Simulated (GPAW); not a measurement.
Computed O K edges (GPAW, LDA, excited-electron core hole (neutral cell), supercells with 5.6 to 6.6 Å between holes, Gaussian full width 0.9 eV up to 4 eV, rising linearly to 3.5 eV at 25 eV, without spin-orbit coupling) of these absorbers are given in random order:
A. Mn3O4 (C2/m): 2 Mn at 1.93 Å, 1 Mn at 2.01 Å and 1 Mn at 2.29 Å (distorted tetrahedral, site symmetry m)
B. CdO (Monteponite, Fm-3m): 6 Cd at 2.35 Å (octahedral, site symmetry m-3m)
C. SrIrO3 (Pnma): 2 Ir at 2.06 Å (bent, 154°, site symmetry 1)

Energy from 524.5 eV of photon energy (total-energy differences, less 8.8 eV, the free-atom term for the hole's spin; none where the hole was spin-polarised); mean of 1 over the first 20 eV. In the free atom LDA prices this hole about 4 eV below PBE, which is itself good to a few eV.

```
E (eV)  spectrum 1  spectrum 2  spectrum 3
  -2.0        0.00        0.00        0.00
  -1.0        0.00        0.00        0.00
   0.0        0.35        0.17        0.00
   1.0        1.22        1.43        0.52
   2.0        2.58        0.75        1.70
   3.0        1.58        1.09        0.91
   4.0        2.03        1.11        1.06
   5.0        1.95        0.87        0.48
   6.0        1.86        1.86        0.70
   7.0        1.36        1.62        0.99
   8.0        0.68        1.41        1.13
   9.0        0.76        1.32        1.49
  10.0        1.01        1.30        1.89
  11.0        0.60        1.02        1.94
  12.0        0.34        1.07        1.50
  13.0        0.31        1.07        0.90
  14.0        0.29        0.87        0.58
  15.0        0.27        0.64        0.56
  16.0        0.29        0.54        0.68
  17.0        0.40        0.52        0.80
  18.0        0.58        0.49        0.79
  19.0        0.86        0.49        0.67
  20.0        1.32        0.58        0.55
  21.0        1.89        0.71        0.51
  22.0        2.21        0.81        0.53
  23.0        2.03        0.83        0.56
  24.0        1.52        0.79        0.60
  25.0        1.03        0.75        0.65
  26.0        0.71        0.74        0.75
  27.0        0.54        0.77        0.91
  28.0        0.52        0.83        1.08
  29.0        0.68        0.92        1.20
  30.0        0.94        1.01        1.23
```

Question: Which spectrum belongs to which crystal?

Spectrum 1 is B (rising edge 524.8 eV, maxima 2.1 eV (2.59) and 4.5 eV (2.45) above its zero). Spectrum 2 is C (rising edge 525.0 eV, maxima 1.0 eV (1.47) and 6.1 eV (1.88) above its zero). Spectrum 3 is A (rising edge 525.6 eV, maxima 0.7 eV (1.78) and 9.5 eV (1.98) above its zero). After the best relative shift (up to 4 eV allowed) the most alike pair, SrIrO3 (Pnma) and Mn3O4 (C2/m), differs by 37 % r.m.s., the least alike, SrIrO3 (Pnma) and CdO (Monteponite, Fm-3m), by 67 %. Between 0 and 20 eV on the axis shown, these two part most near 2.0 eV, where CdO (Monteponite, Fm-3m) is higher by 1.8. The rising edges span 0.8 eV, lowest for CdO (Monteponite, Fm-3m).

The hole lies in one spin channel, while the script sums the empty states of both and takes the lower zero; where the two channels are split, this blurs and shifts the curve. The spins start ferromagnetically in a simple order, which needn't be the measured one; gap and edge can depend on it. Lifetime broadening is put in by hand, and intensities beyond about 20 eV depend on it. Meshes are coarse enough for small ripples in Mn3O4 (C2/m) and SrIrO3 (Pnma). No gap over 0.35 eV is found on the unit cell's mesh (right for a metal, a fault of the functional for a small-gap or correlated insulator) in Mn3O4 (C2/m), CdO (Monteponite, Fm-3m) and SrIrO3 (Pnma). Some cells keep the holes under 6.5 Å apart, so shapes are probably not fully converged. Mn3O4 (C2/m) and SrIrO3 (Pnma) have several inequivalent sites of the absorber; only the listed one is shown, while a measurement adds them all. The structures are entries of the Crystallography Open Database and the Materials Project (computed), used as given.

Wall times in the study that this comes from, which may hold more runs than are used here (GPAW, cutoff 500 eV), on shared hosts:

| run | level | formula | atoms | k-mesh | spectrum's k-mesh | empty bands | core hole | hardware | wall time |
| --- | --- | --- | --- | --- | --- | --- | --- | --- | --- |
| SCF | LDA | SrIrO3 | 20 | 5×3×5 | – | – | – | 4 MPI ranks of Arm Neoverse V1 | 3.8 min |
| SCF | LDA | SrIrO3 | 20 | 4×4×3 | – | – | – | 4 MPI ranks of Arm Neoverse V1 | 2.5 min |
| core-level spectrum | LDA | SrIrO3 | 20 | 4×4×3 | 5×5×3 | 174 | XCH | 4 MPI ranks of Arm Neoverse V1 | 11 min |
| SCF | LDA | CdO | 2 | 9×9×9 | – | – | – | 4 MPI ranks of Arm Neoverse V2 | 3.5 s |
| SCF | LDA | CdO | 16 | 5×5×5 | – | – | – | 4 MPI ranks of Arm Neoverse V2 | 33 s |
| core-level spectrum | LDA | CdO | 16 | 5×5×5 | 6×6×6 | 126 | XCH | 4 MPI ranks of Arm Neoverse V2 | 2.3 min |
| SCF | LDA, spin-polarised | Mn3O4 | 14 | 3×3×3 | – | – | – | 4 MPI ranks of Intel Xeon Platinum 8488C (Sapphire Rapids) | 81 s |
| SCF | LDA, spin-polarised | Mn3O4 | 14 | 4×4×4 | – | – | – | 4 MPI ranks of Intel Xeon Platinum 8488C (Sapphire Rapids) | 3.6 min |
| core-level spectrum | LDA, spin-polarised | Mn3O4 | 14 | 4×4×4 | 4×4×4 | 125 | XCH | 4 MPI ranks of Intel Xeon Platinum 8488C (Sapphire Rapids) | 7.2 min |

[Logs are printed without paths, hosts, clocks, repeated set-up lines and the standing remarks that a program may print on its own settings, such as how far it seeks lower states.]

[Hosts, paths, dates, database ids (printed as entryN), source tags and the programs' standing remarks are cut or masked in the printed files.]
